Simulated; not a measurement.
# SbSI (Pnma): a band-gap study from LDA to G0W0 at the band limit, part 2 of 3

Wanted: the gap of SbSI (Pnma) by functionals, hybrids and G0W0, carried to the basis limit, with what remains uncertain.

Density functionals, hybrids, G0W0, plane waves, PAW. Known limits of the many-body steps: not at the basis limit; no spin-orbit coupling; coarse k mesh.

So far. Step 4 (HSE06): The gap stands +0.74 eV against LDA. Step 5 (PBE0): The gap stands +1.38 eV against LDA.

The database entry behind the starting cell differs from later determinations by our own check (chain axis about 1.5 % long), so it need not match the best structure at ambient conditions.

In doubt: masses and optical values from hybrid runs of this build are listed as unsure (step 10), which bears on the screening that GW takes from such a start.

## 6. Dielectric tensor

ε∞ sets how strongly the crystal screens. Perturbation theory gives it with local fields and without a sum over empty bands.

This step: dielectric response by perturbation theory, LDA, plane waves, PAW.

Input file input.yaml:

```yaml
crystal:
  lattice:
    - [8.49, 0.0, 0.0]
    - [0.0, 4.16, 0.0]
    - [0.0, 0.0, 10.1]
  atoms:
    - { symbol: Sb, position: [0.1164504664, 0.25, 0.8747998122] }
    - { symbol: Sb, position: [0.8835495336, 0.75, 0.1252001878] }
    - { symbol: Sb, position: [0.6164504664, 0.25, 0.6252001878] }
    - { symbol: Sb, position: [0.3835495336, 0.75, 0.3747998122] }
    - { symbol: S, position: [0.8426985438, 0.25, 0.9594393797] }
    - { symbol: S, position: [0.1573014562, 0.75, 0.0405606203] }
    - { symbol: S, position: [0.3426985438, 0.25, 0.5405606203] }
    - { symbol: S, position: [0.6573014562, 0.75, 0.4594393797] }
    - { symbol: I, position: [0.5156151656, 0.25, 0.1753025536] }
    - { symbol: I, position: [0.4843848344, 0.75, 0.8246974464] }
    - { symbol: I, position: [0.0156151656, 0.25, 0.3246974464] }
    - { symbol: I, position: [0.9843848344, 0.75, 0.6753025536] }
kpoints:
  mp_grid: { grid: [4, 6, 2] }
hamiltonian:
  xc: lda
scf:
  occupations: { method: fixed }
dielectric: {}
```

Launch:

```bash
dft run input.yaml --threads 3 --pin off --max-ram 92160MiB --backend cuda --events-out ev --progress --plain --runs-dir out --devices 1 --max-vram 13GiB
```

Numbers of over 12 decimals in the logs are rounded to 6 here.

The log of the run:

```text
GPUs: using 1 of 1 available (devices: 1).
[...]
GPU FFT provider: cuFFT
GPU libraries: cuBLAS 13.8.2, cuFFT 12.4.0, cuSOLVER 12.3.4
Crystal: 12 atoms, lattice volume = 356.716 Å³
Basis set: ecut = 420 eV, 6941 PW (Γ), exchange–correlation on 120×60×144 points (8 copies of the dense FFT grid, shifted against one another)
Bands: 92, of which v1, the nominal top of the filled ones, is band 76 counted from 1 (75 counted from 0)
Symmetry: 8 space group operations
k-points: 28 of 48 (irreducible under 1 space group operation, time reversal used)
[...]
GPU buffer pool allocated for 129600 grid points (all kernels)
[...]
SCF iter   1: F=—  HF=-58248.734686 eV  |F-HF|=—  |Δ(HF+E_count)|=         —  Δρ=5.78e-3  dr2=1.11e-1  ethr=1.77e-3  ⟨swp⟩=5.4  Hψ=8459  notcnv=0  defer=382
[...]
SCF iter  10: F=-58248.698291 eV  HF=-58248.698291 eV  |F-HF|=1.46e-11  |Δ(HF+E_count)|=  2.18e-11  Δρ=5.30e-8  dr2=1.37e-11  ethr=1.00e-12  ⟨swp⟩=15.5  Hψ=13180  notcnv=0
SCF 1 converged in 10 iterations: F = -58248.698291 eV  dr2 = 1.37e-11
[...]
the response reads at least the filled bands of the reference SCF and the lowest empty band at each k-point, and that SCF's band table does not vouch for those bands. The notice of the band table in this run's record says why
[...]
Fermi energy:    6.468239 eV
[...]
--- Band table (eV; the first three rows and the last of 28) ---
  k-point 0: bands = [... 72 lower, 5.7008, 5.9019, 6.1019, 6.2177, 8.2158, 8.3049, 8.6685, 8.7761, ... 12 higher]
  k-point 1: bands = [... 72 lower, 6.0260, 6.0260, 6.3312, 6.3312, 8.0467, 8.0467, 8.5970, 8.5970, ... 12 higher]
  k-point 2: bands = [... 72 lower, 6.1535, 6.1548, 6.2061, 6.3457, 8.5697, 8.6095, 8.8296, 8.9303, ... 12 higher]
  k-point 27: bands = [... 72 lower, 6.0394, 6.0394, 6.0394, 6.0394, 9.0615, 9.0615, 9.0615, 9.0615, ... 12 higher]
--- Dielectric response (ions clamped): 3 representative field directions + reference, inside a basis on a mesh of 672 k-points (Σ response iterations 18) ---
  ε∞ (high-frequency dielectric tensor):
        7.679601    -0.000000    -0.000000
       -0.000000    14.211453    -0.000000
       -0.000000    -0.000000    10.101958
  Born effective charges Z* (e; rows j = field, columns β = displacement):
    site 0:
         2.07129   -0.00000    0.12065
         0.00000    7.12040   -0.00000
        -1.05948    0.00000    3.62759
    site 1:
         2.07129   -0.00000    0.12065
         0.00000    7.12040   -0.00000
[...]
site 2:
[...]
site 3:
[...]
site 4:
[...]
site 5:
[...]
site 6:
[...]
site 7:
[...]
site 8:
[...]
site 9:
[...]
site 10:
[...]
-0.97967    0.00000   -1.95479
    site 11:
        -1.15417    0.00000   -0.72053
        -0.00000   -3.21376    0.00000
        -0.97967    0.00000   -1.95479
  Z* charge neutrality: 8.264e-3 e pre-enforcement
  solved inside a basis spanned on kpoints, on 8×14×6 k-points, taken by the longest dipole's decay: ε∞ is read to err by 8.2e-2, Z* by 1.1e-1 e (field_mesh: kpoints solves on kpoints); Z* is corrected for what the basis lacks
[key lines of the parts left out:]
SCF converged after 10 iterations
Free energy (F): -58248.698291 eV
```

The job ended after 1.7 min (1 × NVIDIA H100 80GB HBM3 (shared by 6 runs) with 3 threads of AMD EPYC 7R13 (Zen 3), shared host; peak memory 10 GiB).

This step gave:

```yaml
stated_error_of_eps_infinity: 0.082
```

One over ε∞ averages 0.10, well under the quarter of exact exchange in PBE0, which by this rule of thumb may open the gap too far.

High-frequency dielectric tensor:

```
 7.68  0.00  0.00
 0.00 14.21  0.00
 0.00  0.00 10.10
```

## 7. G0W0, 2×4×2 mesh, 174 empty bands, screening to 36 eV

Now the one-shot GW correction: screening in the RPA, then the self-energy of the levels asked for.

This step: G0W0 on LDA, plane waves, PAW.

input.yaml: that of step 6 with these lines changed.

```diff
@@ -19,3 +19,3 @@
 kpoints:
-  mp_grid: { grid: [4, 6, 2] }
+  mp_grid: { grid: [2, 4, 2] }
 hamiltonian:
@@ -24,2 +24,7 @@
   occupations: { method: fixed }
-dielectric: {}
+gw:
+  n_empty_bands: 174
+  ecut_chi: 36
+  qp_bands: [v4, c4]
+  qp_kpoints: band_edges
+  screening: { model: contour_deformation }
```

The log of the run:

```text
GPUs: using 1 of 1 available (devices: 1).
[...]
GPU FFT provider: cuFFT
GPU libraries: cuBLAS 13.8.2, cuFFT 12.4.0, cuSOLVER 12.3.4
Crystal: 12 atoms, lattice volume = 356.716 Å³
Basis set: ecut = 420 eV, 6941 PW (Γ)
Bands: 92, of which v1, the nominal top of the filled ones, is band 76 counted from 1 (75 counted from 0)
Symmetry: 8 space group operations
[...]
k-points: 12 of 16
[...]
0    80      8.7734   -10.1429    -3.0392   -14.1576  0.7624     9.7714     9.7489  root
[...]
11    77      9.0608    -9.7056    -3.1779   -13.8929  0.7646    10.0944    10.0702  root
    11    78      9.0608    -9.7056    -3.1779   -13.8929  0.7646    10.0944    10.0702  root
    11    79      9.0608    -9.7056    -3.1779   -13.8929  0.7646    10.0944    10.0702  root
    11    80      9.0608    -9.7056    -3.1779   -13.8929  0.7646    10.0944    10.0702  root
[key lines of the parts left out:]
SCF converged after 7 iterations
Free energy (F): -58248.678888 eV
Fermi energy:    6.470955 eV
```

Wall time 21 s (1 × NVIDIA H100 80GB HBM3 (shared by 6 runs) with 3 threads); peak memory 1.7 GiB; 30 s of CPU time.

Numbers from this step:

```
bands summed                                 : 250
RPA ε∞ on this mesh (eigenvalues)            : 7.232, 10.60, 14.74
plane waves in the screening matrix          : 169
G0W0 gap on the mesh                         : 2.032 eV
k of the valence top                         : 0, -0.5, -0.5
k of the conduction bottom                   : -0.5, 0, -0.5
starting gap on the mesh                     : 1.446 eV
least direct G0W0 gap on the computed points : 2.325 eV
```

The gap on the mesh goes from 1.45 eV to 2.03 eV, a correction of +0.59 eV. Between the two edge states, bare exchange in place of the xc potential would open the gap by 5.54 eV, and correlation takes back 4.95 eV.

## 8. G0W0, 2×4×2 mesh, 494 empty bands, screening to 72 eV

Bands and screening cutoff are moved together, since each hides the error of the other.

input.yaml: that of step 7 with these lines changed.

```diff
@@ -25,4 +25,4 @@
 gw:
-  n_empty_bands: 174
-  ecut_chi: 36
+  n_empty_bands: 494
+  ecut_chi: 72
   qp_bands: [v4, c4]
```

The log of the run:

```text
GPUs: using 1 of 1 available (devices: 1).
[...]
GPU FFT provider: cuFFT
GPU libraries: cuBLAS 13.8.2, cuFFT 12.4.0, cuSOLVER 12.3.4
Crystal: 12 atoms, lattice volume = 356.716 Å³
Basis set: ecut = 420 eV, 6941 PW (Γ)
Bands: 92, of which v1, the nominal top of the filled ones, is band 76 counted from 1 (75 counted from 0)
Symmetry: 8 space group operations
[...]
k-points: 12 of 16
[...]
0    80      8.7734   -10.1429    -3.4136   -14.1576  0.7560     9.3827     9.3745  root
[...]
11    77      9.0608    -9.7056    -3.5570   -13.8929  0.7585     9.6994     9.6910  root
    11    78      9.0608    -9.7056    -3.5570   -13.8929  0.7585     9.6994     9.6910  root
    11    79      9.0608    -9.7056    -3.5570   -13.8929  0.7585     9.6994     9.6910  root
    11    80      9.0608    -9.7056    -3.5570   -13.8929  0.7585     9.6994     9.6910  root
[key lines of the parts left out:]
SCF converged after 7 iterations
Free energy (F): -58248.678888 eV
Fermi energy:    6.470955 eV
```

The job ended after 55 s (1 × NVIDIA H100 80GB HBM3 (shared by 6 runs) with 3 threads; peak memory 2.6 GiB; 95 s of CPU time).

This step gave:

```yaml
bands_summed: 570
rpa_eps_infinity_on_this_mesh_eigenvalues: 7.161, 10.43, 14.34
plane_waves_in_the_screening_matrix: 491
g0w0_gap_on_the_mesh: 2.093 eV
k_of_the_valence_top: 0, -0.5, -0.5
k_of_the_conduction_bottom: -0.5, 0, -0.5
starting_gap_on_the_mesh: 1.446 eV
least_direct_g0w0_gap_on_the_computed_points: 2.367 eV
```

Against the run with 2×4×2 mesh, 174 empty bands, screening to 36 eV, the gap moves by +0.06 eV.

## 9. G0W0, 2×4×2 mesh, 1064 empty bands, screening to 120 eV

input.yaml: that of step 8 with these lines changed.

```diff
@@ -25,4 +25,4 @@
 gw:
-  n_empty_bands: 494
-  ecut_chi: 72
+  n_empty_bands: 1064
+  ecut_chi: 120.0
   qp_bands: [v4, c4]
```

The log of the run:

```text
GPUs: using 1 of 1 available (devices: 1).
[...]
GPU FFT provider: cuFFT
GPU libraries: cuBLAS 13.8.2, cuFFT 12.4.0, cuSOLVER 12.3.4
Crystal: 12 atoms, lattice volume = 356.716 Å³
Basis set: ecut = 420 eV, 6941 PW (Γ)
Bands: 92, of which v1, the nominal top of the filled ones, is band 76 counted from 1 (75 counted from 0)
Symmetry: 8 space group operations
[...]
k-points: 12 of 16
[...]
GPU buffer pool allocated for 129600 grid points (all kernels)
[...]
SCF iter   1: F=—  HF=-58248.715907 eV  |F-HF|=—  |Δ(HF+E_count)|=         —  Δρ=5.78e-3  dr2=1.10e-1  ethr=1.77e-3  ⟨swp⟩=5.2  Hψ=3663  notcnv=0  defer=159
[...]
SCF iter   7: F=-58248.678888 eV  HF=-58248.678888 eV  |F-HF|=1.80e-8  |Δ(HF+E_count)|=   6.92e-8  Δρ=2.56e-6  dr2=4.05e-8  ethr=6.58e-11  ⟨swp⟩=15.7  Hψ=5582  notcnv=0
SCF 1 converged in 7 iterations: F = -58248.678888 eV  dr2 = 4.05e-8
[...]
G₀W₀ screening: q 1/12
[... further progress lines ...]
SCF converged after 7 iterations
Free energy (F): -58248.678888 eV
[...]
Internal energy: -58248.678888 eV  (E = F + TS)
E sigma→0 (E₀):  -58248.678888 eV
Fermi energy:    6.470955 eV
[...]
--- Band table (eV; the first three rows and the last of 12) ---
  k-point 0: bands = [... 72 lower, 5.7051, 5.9013, 6.1006, 6.2165, 8.2154, 8.3032, 8.6695, 8.7734, ... 12 higher]
  k-point 1: bands = [... 72 lower, 6.0254, 6.0254, 6.3313, 6.3313, 8.0454, 8.0454, 8.5944, 8.5944, ... 12 higher]
  k-point 2: bands = [... 72 lower, 6.1422, 6.2108, 6.2345, 6.4053, 8.5134, 8.9364, 9.0452, 9.2364, ... 12 higher]
  k-point 11: bands = [... 72 lower, 6.0420, 6.0420, 6.0420, 6.0420, 9.0608, 9.0608, 9.0608, 9.0608, ... 12 higher]
[...]
0    73      5.7051   -17.3533     1.8263   -15.1339  0.7300     5.3079     5.3121  root
     0    74      5.9013   -16.7899     1.2493   -15.2742  0.7399     5.6335     5.6349  root
     0    75      6.1006   -17.1668     1.8199   -14.9731  0.7311     5.7233     5.7267  root
     0    76      6.2165   -17.0169     1.5258   -15.1811  0.7342     5.9044     5.9064  root
     0    77      8.2154   -10.4960    -3.2855   -14.0976  0.7624     8.5330     8.5315  root
     0    78      8.3032   -10.2643    -3.4744   -14.1189  0.7600     8.6857     8.6834  root
     0    79      8.6695   -10.3606    -3.5280   -14.2956  0.7574     9.0793     9.0765  root
     0    80      8.7734   -10.1429    -3.6451   -14.1576  0.7538     9.1457     9.1430  root
     1    73      6.0254   -16.8237     1.4217   -15.0876  0.7373     5.7087     5.7109  root
     1    74      6.0254   -16.8237     1.4217   -15.0876  0.7373     5.7087     5.7109  root
     1    75      6.3313   -17.1039     1.5165   -15.2365  0.7383     5.9778     5.9804  root
     1    76      6.3313   -17.1039     1.5165   -15.2365  0.7383     5.9778     5.9804  root
     1    77      8.0454    -9.9073    -3.4537   -13.7192  0.7671     8.4054     8.4035  root
     1    78      8.0454    -9.9073    -3.4537   -13.7192  0.7671     8.4054     8.4035  root
     1    79      8.5944    -9.5447    -3.7230   -13.6625  0.7582     8.9921     8.9892  root
     1    80      8.5944    -9.5447    -3.7230   -13.6625  0.7582     8.9921     8.9892  root
     2    73      6.1422   -17.5744     1.7003   -15.4863  0.7370     5.7508     5.7543  root
     2    74      6.2108   -16.9381     1.3324   -15.3414  0.7367     5.9452     5.9465  root
     2    75      6.2345   -17.3789     1.5633   -15.4821  0.7368     5.8987     5.9010  root
     2    76      6.4053   -17.2091     1.2563   -15.6627  0.7430     6.1136     6.1152  root
     2    77      8.5134   -10.0933    -3.4890   -13.9300  0.7620     8.8630     8.8611  root
     2    78      8.9364   -10.2592    -3.7603   -14.4341  0.7539     9.3545     9.3510  root
     2    79      9.0452   -10.0460    -3.7838   -14.2716  0.7598     9.4907     9.4870  root
     2    80      9.2364    -9.0911    -4.0056   -13.5215  0.7549     9.6652     9.6612  root
[...]
11    73      6.0420   -17.0546     1.6281   -15.0531  0.7360     5.6653     5.6686  root
    11    74      6.0420   -17.0546     1.6281   -15.0531  0.7360     5.6653     5.6686  root
    11    75      6.0420   -17.0546     1.6281   -15.0531  0.7360     5.6653     5.6686  root
    11    76      6.0420   -17.0546     1.6281   -15.0531  0.7360     5.6653     5.6686  root
    11    77      9.0608    -9.7056    -3.7803   -13.8929  0.7563     9.4710     9.4677  root
    11    78      9.0608    -9.7056    -3.7803   -13.8929  0.7563     9.4710     9.4677  root
    11    79      9.0608    -9.7056    -3.7803   -13.8929  0.7563     9.4710     9.4677  root
    11    80      9.0608    -9.7056    -3.7803   -13.8929  0.7563     9.4710     9.4677  root
```

Wall time 93 s (1 × NVIDIA H100 80GB HBM3 (shared by 6 runs) with 3 threads); peak memory 5 GiB; 3 min of CPU time.

Numbers from this step:

```yaml
bands_summed: 1140
rpa_eps_infinity_on_this_mesh_eigenvalues: 7.153, 10.40, 14.28
plane_waves_in_the_screening_matrix: 1063
q_points_in_the_mesh: 16
g0w0_gap_on_the_mesh: 2.149 eV
k_of_the_valence_top: 0, -0.5, -0.5
k_of_the_conduction_bottom: -0.5, 0, -0.5
starting_gap_on_the_mesh: 1.446 eV
z_at_the_valence_top: 0.7435
z_at_the_conduction_bottom: 0.7690
least_direct_g0w0_gap_on_the_computed_points: 2.413 eV
```

Against the run with 2×4×2 mesh, 494 empty bands, screening to 72 eV, the gap moves by +0.06 eV.

Limits: finite bands, cutoff and mesh; no spin-orbit coupling; coarse k mesh. v1 is the top filled band, c1 the lowest empty one. The levels before and after the correction (eV, zero at the valence-band top of each column):

```csv
,conduction bottom,valence top
Kohn-Sham,1.45,0.00
G0W0,2.15,0.00
```

```csv
,level,occupation,energy (eV)
Kohn-Sham,(0 -0.5 -0.5) v3,2,-0.618
Kohn-Sham,(0 -0.5 -0.5) v2-v1,2,0.000
Kohn-Sham,(0 -0.5 -0.5) c1-c2,0,2.304
Kohn-Sham,(0 -0.5 -0.5) c3,0,2.509
Kohn-Sham,(-0.5 0 -0.5) v3,2,-0.249
Kohn-Sham,(-0.5 0 -0.5) v2-v1,2,-0.244
Kohn-Sham,(-0.5 0 -0.5) c1-c2,0,1.446
Kohn-Sham,(-0.5 0 -0.5) c3,0,2.254
G0W0,(0 -0.5 -0.5) v3,2,-0.778
G0W0,(0 -0.5 -0.5) v2-v1,2,0.000
G0W0,(0 -0.5 -0.5) c1-c2,0,2.969
G0W0,(0 -0.5 -0.5) c3,0,3.235
G0W0,(-0.5 0 -0.5) v3,2,-0.293
G0W0,(-0.5 0 -0.5) v2-v1,2,-0.264
G0W0,(-0.5 0 -0.5) c1-c2,0,2.149
G0W0,(-0.5 0 -0.5) c3,0,2.934
```

The parts of the quasiparticle energy at the two band edges (eV; QP = start + Σx + Σc − Vxc):

```csv
run,edge,start,Σx,Σc,Vxc,Z,QP
250 bands,valence top,6.47,-17.24,2.02,-15.62,0.75,6.87
250 bands,conduction bottom,7.92,-9.75,-2.93,-13.67,0.78,8.90
570 bands,valence top,6.47,-17.24,1.58,-15.62,0.75,6.43
570 bands,conduction bottom,7.92,-9.75,-3.31,-13.67,0.77,8.53
1140 bands,valence top,6.47,-17.24,1.31,-15.62,0.74,6.16
1140 bands,conduction bottom,7.92,-9.75,-3.53,-13.67,0.77,8.31
```

## 10. G0W0@HSE06, 2×4×2 mesh, 1064 empty bands, screening to 120 eV

The same correction from a different start measures what one shot leaves open.

This step: G0W0 on HSE06, plane waves, PAW.

input.yaml: that of step 9 with these lines changed.

```diff
@@ -21,3 +21,3 @@
 hamiltonian:
-  xc: lda
+  xc: hse06
 scf:
```

The log of the run:

```text
GPUs: using 1 of 1 available (devices: 1).
[...]
GPU FFT provider: cuFFT
GPU libraries: cuBLAS 13.8.2, cuFFT 12.4.0, cuSOLVER 12.3.4
Crystal: 12 atoms, lattice volume = 356.716 Å³
Basis set: ecut = 420 eV, 6941 PW (Γ)
Bands: 92, of which v1, the nominal top of the filled ones, is band 76 counted from 1 (75 counted from 0)
Symmetry: 8 space group operations
[...]
k-points: 12 of 16
[...]
0    79      9.1825    -9.8991    -3.4200   -13.4146  0.7878     9.2781     9.2780  root
     0    80      9.3400    -9.5859    -3.5638   -13.1875  0.7853     9.3779     9.3778  root
[...]
11    77      9.6618    -9.3114    -3.6242   -12.9831  0.7865     9.7093     9.7093  root
    11    78      9.6618    -9.3114    -3.6242   -12.9831  0.7865     9.7093     9.7093  root
    11    79      9.6618    -9.3114    -3.6242   -12.9831  0.7865     9.7093     9.7093  root
    11    80      9.6618    -9.3114    -3.6242   -12.9831  0.7865     9.7093     9.7093  root
[key lines of the parts left out:]
Free energy (F): -59638.851002 eV
Fermi energy:    6.293117 eV
```

Wall time 5.9 min (1 × NVIDIA H100 80GB HBM3 (shared by 6 runs) with 3 threads); peak memory 5.4 GiB; 8.5 min of CPU time.

This step gave:

* bands summed: 1140
* RPA ε∞ on this mesh (eigenvalues): 5.484, 7.311, 9.920
* plane waves in the screening matrix: 1063
* G0W0 gap on the mesh: 2.452 eV
* k of the valence top: 0, -0.5, -0.5
* k of the conduction bottom: -0.5, 0, -0.5
* starting gap on the mesh: 2.187 eV
* least direct G0W0 gap on the computed points: 2.727 eV

Against the run with 2×4×2 mesh, 1064 empty bands, screening to 120 eV on LDA, the gap moves by +0.30 eV, while the start moved by +0.74 eV.

## 11. G0W0@LDA, 2×4×2 mesh, 1064 empty bands, screening to 120 eV, plasmon pole

A plasmon pole stands in for the full frequency dependence of the screening; this run shows what that costs in accuracy.

This step: G0W0 on LDA, plane waves, PAW.

input.yaml: that of step 10 with these lines changed.

```diff
@@ -21,3 +21,3 @@
 hamiltonian:
-  xc: hse06
+  xc: lda
 scf:
@@ -29,2 +29,2 @@
   qp_kpoints: band_edges
-  screening: { model: contour_deformation }
+  screening: { model: godby_needs }
```

The log of the run:

```text
GPUs: using 1 of 1 available (devices: 1).
[...]
GPU FFT provider: cuFFT
GPU libraries: cuBLAS 13.8.2, cuFFT 12.4.0, cuSOLVER 12.3.4
Crystal: 12 atoms, lattice volume = 356.716 Å³
Basis set: ecut = 420 eV, 6941 PW (Γ)
Bands: 92, of which v1, the nominal top of the filled ones, is band 76 counted from 1 (75 counted from 0)
Symmetry: 8 space group operations
[...]
k-points: 12 of 16
[...]
0    80      8.7734   -10.1429    -3.5928   -14.1576  0.7866     9.1964     9.1953  root
[...]
11    77      9.0608    -9.7056    -3.7398   -13.8929  0.7890     9.5098     9.5082  root
    11    78      9.0608    -9.7056    -3.7398   -13.8929  0.7890     9.5098     9.5082  root
    11    79      9.0608    -9.7056    -3.7398   -13.8929  0.7890     9.5098     9.5082  root
    11    80      9.0608    -9.7056    -3.7398   -13.8929  0.7890     9.5098     9.5082  root
[key lines of the parts left out:]
SCF converged after 7 iterations
Free energy (F): -58248.678888 eV
Fermi energy:    6.470955 eV
```

It took 2.2 min on 1 × NVIDIA H100 80GB HBM3 (shared by 6 runs) with 3 threads; peak memory 6 GiB.

This step gave:

- bands summed: 1140
- plasmon-pole fit frequency: 24.24 eV
- RPA ε∞ on this mesh (eigenvalues): 7.153, 10.40, 14.28
- plane waves in the screening matrix: 1063
- G0W0 gap on the mesh: 2.138 eV
- k of the valence top: 0, -0.5, -0.5
- k of the conduction bottom: -0.5, 0, -0.5
- starting gap on the mesh: 1.446 eV
- least direct G0W0 gap on the computed points: 2.424 eV

Against the run with 2×4×2 mesh, 1064 empty bands, screening to 120 eV, the gap moves by −0.011 eV.

[end of part 2 of 3]

[Paths, hosts, dates, memory and timing lines, banners, echoed tables and standing remarks are left out of the program output.]

[Logs are printed without paths, hosts, clocks, repeated set-up lines and the standing remarks that a program may print on its own settings, such as how far it seeks lower states.]

[Runs of the session that timed out or met a known fault of the program may be left out.]

[Cells called generated may have been cut or substituted from an entry of the Crystallography Open Database or the Materials Project.]

[Hosts, paths, dates, database ids (printed as entryN), source tags and the programs' standing remarks are cut or masked in the printed files.]
